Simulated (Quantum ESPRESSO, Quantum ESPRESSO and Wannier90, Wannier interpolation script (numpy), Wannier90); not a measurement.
**AlRu: Hall response under strain**

Aim: follow the Hall conductivities of AlRu as the cell is strained.

Program: Quantum ESPRESSO and Wannier90. Level of theory: PBE, plane waves, spinors with spin–orbit coupling; Wannier interpolation. Results are calculated unless marked as measured.

Most raw output is cut from this account.

### Step 1. Starting point

Symmetry: Pm-3m, No. 221, cubic system. Conventional cell: a = 2.992 Å, b = 2.992 Å, c = 2.992 Å, α = 90.00°, β = 90.00°, γ = 90.00°. Nearest to Al lie 8 Ru at 2.59 Å. Nearest to Ru lie 8 Al at 2.59 Å. Farther neighbours are not listed.

The cell is taken from the Crystallography Open Database. 

### Step 2. The state with spin–orbit coupling, Quantum ESPRESSO

Without spin–orbit coupling the spin Hall conductivity of a non-magnetic crystal vanishes, so the run uses two-component states. It also sets the energy scale for the windows of the Wannier step.

The input, scf.in:

```
&control
  calculation = 'scf', prefix = 'w', outdir = './tmp', pseudo_dir = './pseudo'
/
&system
  ibrav = 0, nat = 2, ntyp = 2
  ecutwfc = 71
  occupations = 'smearing', smearing = 'fd', degauss = 0.003675
  nbnd = 37
  noncolin = .true., lspinorb = .true.
/
&electrons
  conv_thr = 1e-09, mixing_beta = 0.4, mixing_mode = 'plain', electron_maxstep = 100
/
CELL_PARAMETERS angstrom
 2.99160000 0.00000000 0.00000000
 0.00000000 2.99160000 0.00000000
 0.00000000 0.00000000 2.99160000
ATOMIC_SPECIES
 Al 1.0 Al.upf
 Ru 1.0 Ru.upf
ATOMIC_POSITIONS crystal
 Al 0.00000000 0.00000000 0.00000000
 Ru 0.50000000 0.50000000 0.50000000
K_POINTS automatic
 7 7 7 0 0 0
```

On the command line:

```bash
OMP_NUM_THREADS=1 mpirun -n 8 pw.x -nk 8 -in scf.in > scf.out
```

It took 4.5 s on 8 MPI ranks of Intel Xeon at 2.60GHz (Ice Lake), shared host; 34 s of CPU time.

Read from the output:

- Fermi energy: 16.23 eV

The run, held to time reversal, converged; its Fermi energy lies at 16.23 eV on this program's zero.

### Step 3. States on the Wannier mesh

This interface needs every point of a uniform mesh, without symmetry, and many empty states for the outer window.

The input, nscf.in:

```
&control
  calculation = 'nscf', prefix = 'w', outdir = './tmp', pseudo_dir = './pseudo', verbosity = 'low'
/
&system
  ibrav = 0, nat = 2, ntyp = 2
  ecutwfc = 71
  occupations = 'smearing', smearing = 'fd', degauss = 0.003675
  nbnd = 62
  noncolin = .true., lspinorb = .true.
  nosym = .true., noinv = .true.
/
&electrons
  conv_thr = 1e-09, mixing_beta = 0.4, mixing_mode = 'plain', electron_maxstep = 100, diago_full_acc = .true.
/
CELL_PARAMETERS angstrom
 2.99160000 0.00000000 0.00000000
 0.00000000 2.99160000 0.00000000
 0.00000000 0.00000000 2.99160000
ATOMIC_SPECIES
 Al 1.0 Al.upf
 Ru 1.0 Ru.upf
ATOMIC_POSITIONS crystal
 Al 0.00000000 0.00000000 0.00000000
 Ru 0.50000000 0.50000000 0.50000000
K_POINTS crystal
125
 0.0000000000 0.0000000000 0.0000000000 0.00800000
 0.0000000000 0.0000000000 0.2000000000 0.00800000
 0.0000000000 0.0000000000 0.4000000000 0.00800000
 ... (the rest of the uniform mesh)
```

On the command line:

```bash
OMP_NUM_THREADS=1 mpirun -n 8 pw.x -nk 8 -in nscf.in > nscf.out
```

It took 30 s on 8 MPI ranks.

### Step 4. The interface to Wannier90

Overlaps between neighbouring points give spreads and the position operator; the spin matrices serve the spin current.

The input, pw2wan.in:

```
&inputpp
  outdir = './tmp', prefix = 'w', seedname = 'w'
  write_mmn = .true., write_amn = .true., write_spn = .true., spn_formatted = .true.
/
```

On the command line:

```bash
OMP_NUM_THREADS=1 mpirun -n 8 pw2wannier90.x -in pw2wan.in > pw2wannier90.out
```

Elapsed: 12 s, on 8 MPI ranks; 93 s of CPU time.

### Step 5. Wannier90

Wannier90 first disentangles the subspace, then fixes the gauge.

The input, w.win:

```
num_wann = 26
num_bands = 54
exclude_bands = 1-8
dis_win_max = 52.15
dis_froz_max = 19.23
dis_num_iter = 200
dis_conv_tol = 1e-7
dis_mix_ratio = 0.8
num_iter = 200
conv_tol = 1e-6
conv_window = 4
num_print_cycles = 50
guiding_centres = true
spinors = true
spn_formatted = true
write_u_matrices = true
begin projections
f=0.000000,0.000000,0.000000:s;p
f=0.500000,0.500000,0.500000:s;p;d
end projections
begin unit_cell_cart
ang
 2.99160000 0.00000000 0.00000000
 0.00000000 2.99160000 0.00000000
 0.00000000 0.00000000 2.99160000
end unit_cell_cart
begin atoms_frac
Al 0.00000000 0.00000000 0.00000000
Ru 0.50000000 0.50000000 0.50000000
end atoms_frac
mp_grid = 5 5 5
begin kpoints
 0.0000000000 0.0000000000 0.0000000000
 0.0000000000 0.0000000000 0.2000000000
 0.0000000000 0.0000000000 0.4000000000
 ... (the rest of the uniform mesh)
end kpoints
```

On the command line:

```bash
OMP_NUM_THREADS=1 mpirun -n 8 wannier90.x w > wannier90.out
```

Numbers from this step:

| Item | Value |
| --- | --- |
| gauge-invariant spread | 23.06 Å² |
| diagonal spread | 0.01039 Å² |
| off-diagonal spread | 6.714 Å² |
| total spread | 29.78 Å² |

Interpolated by postw90 (geninterp) along a path through the zone, the model misses the run's bands near the Fermi energy by 10 meV r.m.s. (48 meV at most).

### Step 6. Berry-phase sums

The spin Berry curvature peaks sharply where spin–orbit coupling splits states near the Fermi energy, so the sum is repeated on finer meshes, and a temperature smooths the occupation step.

A script takes Wannier90's subspace and gauge as they are, with no iterations of its own, and reads the exact spin matrices. Pairs of states closer than 0.02 eV are damped in the spin and orbital sums (the key broadening serves the optics alone). Meshes are rounded to multiples of the Wannier mesh, and the results are averaged over the point group, which imposes its zeros and equalities. The key l_leaves_out drops the listed p shells from the orbital operator. 

The input, berry.in:

```
seed = w
model = wannier90
reduce_mesh = true
fermi_energy = 16.22778
temperature = 300
threads = 8
electrons = 11
meshes = 35 35 35  70 70 70  105 105 105
outer_window = 6.33 52.15
frozen_window = 6.33 19.23
l_leaves_out = 4  # p shells of the metals
broadening = 0.05
```

On the command line:

```bash
python berry.py berry.in
```

Wall time 22 s (8 threads); peak memory 0.4 GiB; 2.5 min of CPU time.

The model follows the run's bands within 1.5 eV of the Fermi energy to 10 meV r.m.s. and 48 meV at worst, inside the 50 and 400 meV that were set as limits.

On the meshes from coarse to fine the spin Hall component z:xy at 300 K reads 108, 108 and 107 (hbar/e) S/cm. The last step changes it by about 1 %, so at the Fermi energy the sum has settled for this model.

T = 300 K, mesh [105, 105, 105]. Table of spin Hall conductivity, z:xy = x:yz = y:zx by shift of the Fermi energy, zero at the neutral filling:

shift of the Fermi energy (eV), spin Hall conductivity, z:xy = x:yz = y:zx ((hbar/e) S/cm) and a bar from the least value:
```
    -1.50       -869 ####
    -1.40       -991 #
    -1.30      -1048 
    -1.20       -855 #####
    -1.10       -598 ###########
    -1.00       -365 #################
    -0.90       -234 ####################
    -0.80       -183 ######################
    -0.65       -172 ######################
    -0.55        -61 #########################
    -0.45         96 #############################
    -0.35        142 ##############################
    -0.25        145 ##############################
    -0.15        135 ##############################
    -0.05        116 #############################
     0.00        107 #############################
     0.05        102 #############################
     0.15         86 #############################
     0.25         48 ############################
     0.35         30 ###########################
     0.45         20 ###########################
     0.55         13 ###########################
     0.65          6 ##########################
     0.80         -1 ##########################
     0.90         -4 ##########################
     1.00         -4 ##########################
     1.10         -3 ##########################
     1.20          1 ##########################
     1.30         10 ###########################
     1.40         26 ###########################
     1.50         58 ############################
```

### Step 7. SCF on spinors, Quantum ESPRESSO

The cell is changed (volume strain -0.060, counted from the unstrained cell), and the chain is run anew.

The cell differs from the one that the last finished run ended in (a 2.992 → 2.931 Å, b 2.992 → 2.931 Å, c 2.992 → 2.931 Å).

scf.in: that of step 2 with these lines changed.

```diff
@@ -14,5 +14,5 @@
 CELL_PARAMETERS angstrom
- 2.99160000 0.00000000 0.00000000
- 0.00000000 2.99160000 0.00000000
- 0.00000000 0.00000000 2.99160000
+ 2.93052980 0.00000000 0.00000000
+ 0.00000000 2.93052980 0.00000000
+ 0.00000000 0.00000000 2.93052980
 ATOMIC_SPECIES
```

On the command line:

```bash
OMP_NUM_THREADS=1 mpirun -n 8 pw.x -nk 8 -in scf.in > scf.out
```

The job ended after 4.6 s (8 MPI ranks).

Read from the output:

| Property | Result |
| --- | --- |
| Fermi energy | 17.47 eV |

The run, held to time reversal, converged; its Fermi energy lies at 17.47 eV on this program's zero.

### Step 8. Subspace and localisation

Wannier90 is run for this member, with up to 200 localisation steps.

w.win: that of step 5 with these lines changed.

```diff
@@ -3,4 +3,4 @@
 exclude_bands = 1-8
-dis_win_max = 52.15
-dis_froz_max = 19.23
+dis_win_max = 54.94
+dis_froz_max = 20.47
 dis_num_iter = 200
@@ -22,5 +22,5 @@
 ang
- 2.99160000 0.00000000 0.00000000
- 0.00000000 2.99160000 0.00000000
- 0.00000000 0.00000000 2.99160000
+ 2.93052980 0.00000000 0.00000000
+ 0.00000000 2.93052980 0.00000000
+ 0.00000000 0.00000000 2.93052980
 end unit_cell_cart
```

On the command line:

```bash
OMP_NUM_THREADS=1 mpirun -n 8 wannier90.x w > wannier90.out
```

Read from the output:

| Item | Value |
| --- | --- |
| gauge-invariant spread | 22.66 Å² |
| diagonal spread | 0.008580 Å² |
| off-diagonal spread | 6.542 Å² |
| total spread | 29.21 Å² |

Interpolated by postw90 (geninterp) along a path through the zone, the model misses the run's bands near the Fermi energy by 12 meV r.m.s. (49 meV at most).

### Step 9. Sums over the zone

The same sums are made on Wannier90's model.

The input, berry.in:

```
seed = w
model = wannier90
reduce_mesh = true
fermi_energy = 17.47415
temperature = 300
threads = 8
electrons = 11
meshes = 35 35 35  70 70 70  105 105 105
outer_window = 7.21 54.94
frozen_window = 7.21 20.47
l_leaves_out = 4  # p shells of the metals
broadening = 0.05
```

On the command line:

```bash
python berry.py berry.in
```

Elapsed: 22 s, on 8 threads; peak memory 0.41 GiB.

The model follows the run's bands within 1.5 eV of the Fermi energy to 12 meV r.m.s. and 49 meV at worst, inside the 50 and 400 meV that were set as limits.

On the meshes from coarse to fine the spin Hall component z:xy at 300 K reads 88, 90 and 89 (hbar/e) S/cm. The last step changes it by under 1 %, so at the Fermi energy the sum has settled for this model.

### Step 10. The other members

The remaining members follow the same steps, on meshes that follow the cell. Their meshes and the values on the three meshes of the zone sum are listed; a run whose values don't stand shows the reason.

| run | SCF mesh | Wannier mesh | finest sum | spin Hall value on the three meshes |
| --- | --- | --- | --- | --- |
| volume strain -0.030 | 7×7×7 | 5×5×5 | 105×105×105 | 96, 101, 100 |
| volume strain +0.030 | 7×7×7 | 5×5×5 | 105×105×105 | 114, 119, 119 |
| volume strain +0.060 | 7×7×7 | 5×5×5 | 105×105×105 | 126, 129, 128 |

### Step 11. The runs together

| run | spin Hall conductivity ((hbar/e) S/cm) | miss along the path near the Fermi energy, r.m.s. (eV) |
| --- | --- | --- |
| unstrained | 107 | 0.0101 |
| volume strain -0.060 | 89 | 0.0116 |
| volume strain -0.030 | 100 | 0.0105 |
| volume strain +0.030 | 119 | 0.0107 |
| volume strain +0.060 | 128 | 0.0108 |

The runs together, line z:xy. Spin Hall conductivity, z:xy against shift of the Fermi energy, zero at the neutral filling; values in (hbar/e) S/cm:

| shift of the Fermi energy (eV) | unstrained | volume strain -0.060 | volume strain -0.030 | volume strain +0.030 | volume strain +0.060 |
| --- | --- | --- | --- | --- | --- |
| -1.50 | -869 | -956 | -939 | -759 | -633 |
| -1.40 | -991 | -912 | -1024 | -958 | -874 |
| -1.25 | -981 | -634 | -810 | -1091 | -1079 |
| -1.15 | -726 | -430 | -580 | -911 | -1033 |
| -1.00 | -365 | -222 | -283 | -487 | -610 |
| -0.90 | -234 | -164 | -189 | -299 | -356 |
| -0.80 | -183 | -157 | -162 | -210 | -223 |
| -0.65 | -172 | -131 | -147 | -168 | -191 |
| -0.55 | -61.3 | 11.6 | -18.4 | -81.3 | -132 |
| -0.40 | 130 | 123 | 130 | 135 | 125 |
| -0.30 | 146 | 127 | 137 | 156 | 167 |
| -0.20 | 141 | 120 | 129 | 149 | 164 |
| -0.05 | 116 | 97.7 | 109 | 127 | 137 |
| 0.00 | 107 | 89.3 | 100 | 119 | 128 |
| 0.05 | 102 | 83.6 | 94.1 | 116 | 124 |
| 0.20 | 66.5 | 57.8 | 61.9 | 73 | 76.8 |
| 0.30 | 37.1 | 27.1 | 30.1 | 39.2 | 48.5 |
| 0.40 | 24.1 | 14 | 15.8 | 22.3 | 34.7 |
| 0.55 | 12.6 | 2.1 | 3.1 | 12.9 | 19.8 |
| 0.65 | 5.7 | -4.1 | -3.9 | 8.4 | 13 |
| 0.80 | -1.1 | -12.2 | -11.6 | 3.4 | 7.1 |
| 0.90 | -3.7 | -16.3 | -14.6 | 1.2 | 6.1 |
| 1.00 | -4.2 | -19.3 | -16.5 | 1.6 | 7.7 |
| 1.15 | -1.2 | -20.9 | -16.9 | 8.4 | 19.4 |
| 1.25 | 4.9 | -18.8 | -13.1 | 18.1 | 35.1 |
| 1.40 | 26 | -11.4 | -1.8 | 56.8 | 92.2 |
| 1.50 | 57.5 | -1.5 | 15.9 | 97.6 | 92.9 |

The three components z:xy, x:yz and y:zx, in (ħ/e) S/cm:

| run | z:xy | x:yz | y:zx |
| --- | --- | --- | --- |
| unstrained | 107 | 107 | 107 |
| volume strain -0.060 | 89 | 89 | 89 |
| volume strain -0.030 | 100 | 100 | 100 |
| volume strain +0.030 | 119 | 119 | 119 |
| volume strain +0.060 | 128 | 128 | 128 |

### Step 12. A law for the trend

If no state crosses the Fermi energy abruptly, the value should move smoothly with the strain ε, and a parabola σ = c0 + c1 ε + c2 ε² should hold the slope and its change. Runs flagged as in doubt, or whose last mesh step exceeds 10 %, are not used. The run “unstrained” is left out of the fit.

| ε | computed ((hbar/e) S/cm) | fit | residual |
| --- | --- | --- | --- |
| -0.060 | 89 | 89 | 0 |
| -0.030 | 100 | 100 | 0 |
| 0.030 | 119 | 119 | 0 |
| 0.060 | 128 | 128 | 0 |

Least squares gives c0 = 109.8, c1 = 323.3 and c2 = -370.4 (hbar/e) S/cm, with an r.m.s. residual of 0.16. At ε = 0.000 the fit gives (109.8) + (323.3) × (0.000) + (-370.4) × (0.000)² = 110, and the run left out has 107.

### Step 13. Outcome

* spin Hall conductivity z:xy, unstrained: 107 (hbar/e) S/cm
* spin Hall conductivity z:xy, volume strain -0.060: 89 (hbar/e) S/cm
* spin Hall conductivity z:xy, volume strain -0.030: 100 (hbar/e) S/cm
* spin Hall conductivity z:xy, volume strain +0.030: 119 (hbar/e) S/cm
* spin Hall conductivity z:xy, volume strain +0.060: 128 (hbar/e) S/cm

What this shows: The three components, equal by symmetry, span 89 to 128 (ħ/e) S/cm over the 5 runs whose values stand. Atoms moved with the cell and were not relaxed. The fit misses the run left out by 3 (hbar/e) S/cm, against a spread of 39 over the series. All runs share the errors of the recipe, which such a test can't show. Only the intrinsic part is computed; wherever there are carriers, scattering adds side-jump and skew parts of either sign.

[Logs and program files are shortened in this print: banners, set-up blocks, solver, clock and traceback lines can be left out without a mark of their own.]

[Logs are printed without paths, hosts, clocks, repeated set-up lines and the standing remarks that a program may print on its own settings, such as how far it seeks lower states.]

[Hosts, paths, dates, database ids (printed as entryN), source tags and the programs' standing remarks are cut or masked in the printed files.]

[Where a cell is said to come from a database of computed structures, the database is the Materials Project.]

[Lattice constants of own cells that a recipe calls measured were typed without a cited source.]

[This study's Quantum ESPRESSO runs used version 7.5.]
